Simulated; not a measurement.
# CaSi2 (R-3m): relaxation for a chemical potential

Wanted: CaSi2 (R-3m) at rest, in the settings of the defect cells.

Method: plane-wave PAW DFT, PBEsol; relaxation of a reference phase for chemical potentials; PAW set soft_1.

### 1. The structure

It takes space group R-3m (No. 166, trigonal). Conventional cell: a = 3.870 Å, b = 3.870 Å, c = 30.348 Å, α = 90.00°, β = 90.00°, γ = 120.00°. Nearest to Ca lie 10 Si at 3.02 to 3.60 Å. Nearest to Si lie 3 Si at 2.37 Å and 6 Ca at 3.02 to 3.60 Å. Nearest to Si lie 3 Si at 2.43 Å and 4 Ca at 3.11 Å. Farther neighbours are not listed.

### 2. Reference phase

Cell and atoms are relaxed together, until forces and stress fall under their thresholds.

pbesol/input.yaml

```yaml
crystal:
  lattice:
    - [1.9348044, 1.1170598, 10.1159251]
    - [-1.9348044, 1.1170598, 10.1159251]
    - [0.0, -2.2341197, 10.1159251]
  atoms:
    - { symbol: Ca, position: [0.92008074, 0.92008074, 0.92008074] }
    - { symbol: Ca, position: [0.07991926, 0.07991926, 0.07991926] }
    - { symbol: Si, position: [0.65346771, 0.65346771, 0.65346771] }
    - { symbol: Si, position: [0.34653229, 0.34653229, 0.34653229] }
    - { symbol: Si, position: [0.18231615, 0.18231615, 0.18231615] }
    - { symbol: Si, position: [0.81768385, 0.81768385, 0.81768385] }
basis:
  ecutwfc: 420
  xc_grid: 2
hamiltonian:
  xc: pbesol
  pseudopotentials: { kind: paw, paw: { folder: soft_1 }, xc_functional: pbe }
kpoints:
  mp_grid: { grid: [12, 12, 12] }
scf:
  occupations: { method: fermi_dirac, width: 0.05 }
  max_iter: 150
output:
  forces: true
  stress: true
relax:
  f_tol: 0.01
  max_steps: 60
  cell: {}
checkpoint:
  write: "../pbesol.run"
  compress: false
  write_wavefunctions: false
  write_every: 100000
```

Run with:

```bash
> dft run input.yaml --threads 4 --pin off --max-ram 7536MiB --backend cpu --events-out ev --progress --plain --runs-dir out
```

Numbers of over 12 decimals in the logs are rounded to 6 here.

The log of the run:

```text
[... repeated set-up lines and file paths are left out, and long positions are rounded to six places ...]
basis.fft_grid_basis auto: the FFT boxes are laid along the combinations [[1, 0, -1], [0, 1, -1], [0, 0, 1]] of the cell's own vectors, 3.870, 3.870 and 10.360 Å long. The dense box has 27×27×72 points. [...]
Engine: dft, aarch64-unknown-linux-gnu
Pseudopotentials: kind: paw
Pseudopotential: Ca, paw, valence charge 10, recommended cutoff 420 eV (normal), soft_1/Ca.paw
Pseudopotential: Si, paw, valence charge 4, recommended cutoff 420 eV (normal), soft_1/Si.paw
Functional definition: PBEsol
  exchange = pbesol_x
  correlation = pbesol_c
Crystal: 6 atoms, lattice volume = 131.181 Å³
Basis set: ecut = 420 eV, 2601 PW (Γ), FFT grids on a1−a3, a2−a3, a3, exchange–correlation on 54×54×144 points (8 copies of the dense FFT grid, shifted against one another)
Bands: 24, of which v1, the nominal top of the filled ones, is band 18 counted from 1 (17 counted from 0)
Symmetry: 12 space group operations
Space group: R-3m (ITA 166), of the structure as read, at distance tolerance 5.1e-5 Å
k-points: 189 of 1728
Non-local potential: Ca, projectors of the file, l = 0: 3, l = 1: 2, l = 2: 2
Non-local potential: Si, projectors of the file, l = 0: 2, l = 1: 2, l = 2: 1
PAW form: soft (Blöchl's): semilocal exchange-correlation on the pseudo side does not see the compensation charge
PAW frozen core: Ca, regenerated for the run's functional, and the local potential with it (the file was generated under x = pbe(κ = 0.804, μ = 0.219515), c = pbe(β = 0.066725))
PAW frozen core: Si, regenerated for the run's functional, and the local potential with it (the file was generated under x = pbe(κ = 0.804, μ = 0.219515), c = pbe(β = 0.066725))
PAW one-centre angular grid: Ca, 110 points (default); XC on 64 Gauss nodes
PAW one-centre angular grid: Si, 110 points (default); XC on 64 Gauss nodes
Initial density: superposition of atomic densities (chi_scale 0.1, normalization cell, long waves kept (reshape's long-wave potential 0.06 eV rms))
Initial wavefunctions: pseudopotential atomic-orbital guess
Functional: x = pbesol(κ = 0.804, μ = 0.123457), c = pbesol(β = 0.046)
SCF iter   1: F=—  HF=-6076.690157 eV  |F-HF|=—  |Δ(HF+E_count)|=         —  Δρ=3.26e-2  dr2=2.27e0  ethr=3.10e-3  ⟨swp⟩=10.8  Hψ=30749  notcnv=0
preconditioner: auto → Kerker (q_TF=auto, 2.199 Å⁻¹)  [metal: Δε(μ)=0.025 eV  Ē_g=6.156 eV  σ=0.050 eV  W_gap=0.12  n_scr=30 (ndim 8)  ℏωp=14.5 eV  f_vac=0.000  D(μ)=0.99/eV (n_scr^D=2)]
SCF iter   2: F=—  HF=-6076.214598 eV  |F-HF|=—  |Δ(HF+E_count)|=   4.76e-1  Δρ=1.94e-2  dr2=7.91e-1  ethr=3.10e-3  ⟨swp⟩=3.8  Hψ=10312  notcnv=0  defer=37
SCF iter   3: F=—  HF=-6075.988739 eV  |F-HF|=—  |Δ(HF+E_count)|=   2.26e-1  Δρ=3.70e-3  dr2=4.59e-2  ethr=2.20e-3  ⟨swp⟩=3.7  Hψ=7955  notcnv=0  defer=36
SCF iter   4: F=—  HF=-6075.978766 eV  |F-HF|=—  |Δ(HF+E_count)|=   9.97e-3  Δρ=1.26e-3  dr2=6.44e-3  ethr=1.27e-4  ⟨swp⟩=3.2  Hψ=8639  notcnv=0  defer=66
SCF iter   5: F=—  HF=-6075.978410 eV  |F-HF|=—  |Δ(HF+E_count)|=   3.55e-4  Δρ=2.67e-4  dr2=9.41e-4  ethr=1.79e-5  ⟨swp⟩=2.1  Hψ=5462  notcnv=0  defer=64
SCF iter   6: F=—  HF=-6075.978294 eV  |F-HF|=—  |Δ(HF+E_count)|=   1.16e-4  Δρ=1.43e-4  dr2=1.72e-4  ethr=2.61e-6  ⟨swp⟩=1.9  Hψ=6110  notcnv=0  defer=64
SCF iter   7: F=—  HF=-6075.978266 eV  |F-HF|=—  |Δ(HF+E_count)|=   2.83e-5  Δρ=6.90e-5  dr2=1.89e-5  ethr=4.77e-7  ⟨swp⟩=2.6  Hψ=6483  notcnv=0  defer=64
SCF iter   8: F=—  HF=-6075.978270 eV  |F-HF|=—  |Δ(HF+E_count)|=   4.62e-6  Δρ=1.66e-5  dr2=4.95e-7  ethr=5.26e-8  ⟨swp⟩=2.0  Hψ=7498  notcnv=0  defer=65
SCF iter   9: F=-6075.978271 eV  HF=-6075.978271 eV  |F-HF|=2.48e-10  |Δ(HF+E_count)|=   2.02e-7  Δρ=3.50e-6  dr2=2.55e-8  ethr=2.78e-10  ⟨swp⟩=5.0  Hψ=15301  notcnv=0
SCF 1 converged in 9 iterations: F = -6075.978271 eV  dr2 = 2.55e-8
  greatest PAW one-centre occupation: 0.995 electrons in one spin orbital (limit 2), on the Ca atom at site 1 (counted from 0), in its partial waves of l = 0
relax step   1: F+E_penalty+E_count = -6075.97827068 eV  Δ(F+E_penalty+E_count) = +0.000e0 eV  max|allowed force component| = 1.070e-1 eV/Å  Δτ_max = 0.0000 Å  P = -1.508 GPa  Ω = 131.181 Å³  (9 SCF iters, dr2 threshold 1.00e-7 eV, accepted)
[... the SCF cycles and remarks between the steps are left out from here to the last step ...]
relax step   2: F+E_penalty+E_count = -6075.99665528 eV  Δ(F+E_penalty+E_count) = -1.838e-2 eV  max|allowed force component| = 8.857e-2 eV/Å  Δτ_max = 0.0228 Å  P = +0.343 GPa  Ω = 127.026 Å³  energy of the carried Pulay correction = +5.111e-5 eV  (5 SCF iters, dr2 threshold 6.00e-7 eV, accepted)
relax step   3: F+E_penalty+E_count = -6075.99903216 eV  Δ(F+E_penalty+E_count) = -2.377e-3 eV  max|allowed force component| = 2.882e-2 eV/Å  Δτ_max = 0.0068 Å  P = -0.065 GPa  Ω = 127.815 Å³  energy of the carried Pulay correction = +4.128e-5 eV  (6 SCF iters, dr2 threshold 5.02e-7 eV, accepted)
relax step   4: F+E_penalty+E_count = -6075.99914636 eV  Δ(F+E_penalty+E_count) = -1.142e-4 eV  max|allowed force component| = 1.929e-2 eV/Å  Δτ_max = 0.0021 Å  P = -0.044 GPa  Ω = 127.759 Å³  energy of the carried Pulay correction = +4.198e-5 eV  (5 SCF iters, dr2 threshold 5.19e-8 eV, accepted)
relax step   5: F+E_penalty+E_count = -6075.99920293 eV  Δ(F+E_penalty+E_count) = -5.658e-5 eV  max|allowed force component| = 6.758e-4 eV/Å  Δτ_max = 0.0022 Å  P = -0.003 GPa  Ω = 127.677 Å³  energy of the carried Pulay correction = +4.300e-5 eV  (5 SCF iters, dr2 threshold 2.32e-8 eV, accepted)
Initial wavefunctions: pseudopotential atomic-orbital guess (no wavefunctions were taken with the density)
iter 1 solved again at ethr=3.49e-7 eV; its pass at ethr=3.10e-3 eV (dr2=1.26e-4 eV) is discarded
SCF iter   1: F=—  HF=-6075.999150 eV  |F-HF|=—  |Δ(HF+E_count)|=         —  Δρ=7.05e-6  dr2=1.89e-8  ethr=3.49e-7  ⟨swp⟩=3.1  Hψ=41612  notcnv=0
eigensolver tolerance schedule: the retry pair's looser diagonalisation over-reported the residual by 6659.70 of it (diagonalisation noise at 3.00 of the residual, at the tolerance the schedule requests for it); [...]
SCF iter   2: F=—  HF=-6075.999158 eV  |F-HF|=—  |Δ(HF+E_count)|=   7.80e-6  Δρ=3.78e-6  dr2=6.50e-9  ethr=5.24e-11  ⟨swp⟩=3.3  Hψ=10524  notcnv=0
SCF iter   3: F=—  HF=-6075.999158 eV  |F-HF|=—  |Δ(HF+E_count)|=   2.75e-9  Δρ=5.62e-7  dr2=1.10e-9  ethr=1.81e-11  ⟨swp⟩=2.0  Hψ=7874  notcnv=0
SCF iter   4: F=—  HF=-6075.999158 eV  |F-HF|=—  |Δ(HF+E_count)|=  9.19e-11  Δρ=3.08e-7  dr2=4.15e-10  ethr=3.05e-12  ⟨swp⟩=1.0  Hψ=4536  notcnv=0
SCF iter   5: F=-6075.999158 eV  HF=-6075.999158 eV  |F-HF|=3.00e-11  |Δ(HF+E_count)|=  4.73e-11  Δρ=6.04e-8  dr2=3.37e-11  ethr=1.00e-12  ⟨swp⟩=3.0  Hψ=15818  notcnv=0
SCF 6 converged in 5 iterations: F = -6075.999158 eV  dr2 = 3.37e-11
relax step   6: F+E_penalty+E_count = -6075.99915797 eV  Δ(F+E_penalty+E_count) = +4.497e-5 eV  max|allowed force component| = 6.549e-4 eV/Å  Δτ_max = 0.0000 Å  P = -0.002 GPa  Ω = 127.677 Å³  stress off target by 4.01e-3 GPa  SCF on the basis re-selected at this cell (its energy is not comparable with the rows above)  (5 SCF iters)
basis re-selected at this cell: Δ(F+E_penalty+E_count) = +4.497e-5 eV, ΔP = +0.000 GPa vs the last step (what re-selecting the basis moved, of the pressure what is left beyond the Pulay correction that the steps carried, after the strain that the cell walked [...]
SCF converged after 5 iterations
Free energy (F): -6075.999158 eV
Harris-Foulkes:  -6075.999158 eV  (|F-HF|=3.00e-11)
Internal energy: -6075.991288 eV  (E = F + TS)
E sigma→0 (E₀):  -6075.995223 eV
Entropy (-TS):   -0.007870 eV (-1.312 meV/atom)
Fermi energy:    7.869110 eV
--- Per-component energies (eV) ---
  E_band       = -237.194301
  E_kinetic    = 672.401308
  E_local      = -1627.212396  (includes V_loc(G=0)·N_el)
  E_nonlocal   = 273.548655
  E_hartree    = 551.919521
  E_xc         = -478.275690
  E_vxc        = -509.092650  (∫ρ·V_xc dr)
  E_paw        = -3677.873454  (= ΣΔE_a)
  E_vpaw       = -150.678375  (= ΣTr[D̂ρ^β])
  E_aug_tail   = 0.000143  (compensation charges beyond the density's cutoff)
  E_ewald      = -1790.863206
  E_core_change = 0.363832  (= ΣΔE_core)
  E_smearing   = -0.007870  (= −TS)
  E_closure    = -0.000000  (closes the sum)
  Σ components = -6075.999158   (vs F -6075.999158, Δ=0.00e0)
--- Forces (eV/Å), atoms counted from 1 ---
  atom   1  Ca    -0.00000000     0.00000000    -0.00023049
  atom   2  Ca     0.00000000    -0.00000000     0.00023049
  atom   3  Si     0.00000000    -0.00000000     0.00063891
  atom   4  Si    -0.00000000     0.00000000    -0.00063891
  atom   5  Si     0.00000000     0.00000000    -0.00065485
  atom   6  Si    -0.00000000    -0.00000000     0.00065485
  max |Σ_I F_I| component: 4.63e-18 eV/Å
--- Stress (GPa, compression-positive) ---
       -0.001400       0.000000      -0.000000
        0.000000      -0.001400       0.000000
       -0.000000       0.000000      -0.004015
  P = ⅓ Tr σ = -0.0023 GPa (-0.023 kbar)
--- Relaxed structure (5 steps of the walk, 5 accepted, 1 SCFs on fresh bases) ---
  F+E_penalty+E_count = -6075.99915797 eV   max|allowed force component| = 6.549e-4 eV/Å   (the final SCF, on the basis selected at the relaxed cell)
  cell:  # Å, volume = 127.6771 Å³
    - [1.924822, 1.111297, 9.948122]
    - [-1.924822, 1.111297, 9.948122]
    - [0, -2.222593, 9.948122]
  atoms:
    - { symbol: Ca, position: [0.920281, 0.920281, 0.920281] }
    - { symbol: Ca, position: [0.079719, 0.079719, 0.079719] }
    - { symbol: Si, position: [0.653154, 0.653154, 0.653154] }
    - { symbol: Si, position: [0.346846, 0.346846, 0.346846] }
    - { symbol: Si, position: [0.182856, 0.182856, 0.182856] }
    - { symbol: Si, position: [0.817144, 0.817144, 0.817144] }
```

Elapsed: 44 s, on 4 threads of Arm Neoverse V1, shared host; peak memory 0.75 GiB.

Step by step:

```csv
step,energy less that of the first step (eV),largest force component (eV/Å),pressure (GPa),volume (Å³)
1,0.0000,0.1070,-1.51,131.18
2,-0.0184,0.0886,0.34,127.03
3,-0.0208,0.0288,-0.06,127.82
4,-0.0209,0.0193,-0.04,127.76
5,-0.0209,0.0007,0.00,127.68
6*,-0.0209,0.0007,0.00,127.68
```

Relaxation steps marked * repeat the geometry before them on a plane-wave basis chosen anew for their cell, so energy and pressure can jump there.

The run keeps the 12 symmetry operations that it works with, so distortions that break them were not tested.

```csv
"conventional cell, symmetrised",before,after,change
a (Å),3.870,3.850,-0.5 %
b (Å),3.870,3.850,-0.5 %
c (Å),30.348,29.844,-1.7 %
volume (Å³/atom),21.86,21.28,-2.7 %
```

The atoms that moved most (Å, as changes of fractional coordinates times the final cell):

```csv
atom,dx,dy,dz,length
Si5,0.000,0.000,0.016,0.016
Si6,0.000,0.000,-0.016,0.016
Si3,0.000,0.000,-0.009,0.009
Si4,0.000,0.000,0.009,0.009
Ca1,0.000,0.000,0.006,0.006
Ca2,0.000,0.000,-0.006,0.006
```

The relaxed structure:

```xyz
6
Lattice="1.9248 1.1113 9.9481 -1.9248 1.1113 9.9481 0.0000 -2.2226 9.9481" Properties=species:S:1:pos:R:3 pbc="T T T"
Ca    0.0000    0.0000   27.4652
Ca    0.0000    0.0000    2.3792
Si    0.0000    0.0000   19.4930
Si    0.0000    0.0000   10.3514
Si    0.0000    0.0000    5.4572
Si    0.0000    0.0000   24.3872
```

Numbers from this step:

```
energy per atom on the program's zero : -1012.6659 eV
```

The relaxation ends with a largest force component of 6.5e-4 eV/Å and a pressure of 0.00 GPa.

### 3. Results

- formation energy from Ca (fcc) and Si (diamond): -0.426 eV/atom
- volume per atom, start and end: 21.86 and 21.28 Å³
- cell vectors at the end, lengths: 10.193, 10.193, 10.193 Å

What this shows: The cell shrank by 2.7 % in volume. First to last step the energy falls by 0.021 eV, across changes of basis; the largest move, 0.016 Å, is that of Si5 and 1 other atom alike. The energy per atom is on the program's own zero and has a meaning only in differences between runs alike.

[Logs are printed without paths, hosts, clocks, repeated set-up lines and the standing remarks that a program may print on its own settings, such as how far it seeks lower states.]

[Elemental Th, Pa, Ac and Ra were run at their measured lattice, without relaxation.]

[Hosts, paths, dates, database ids (printed as entryN), source tags and the programs' standing remarks are cut or masked in the printed files.]
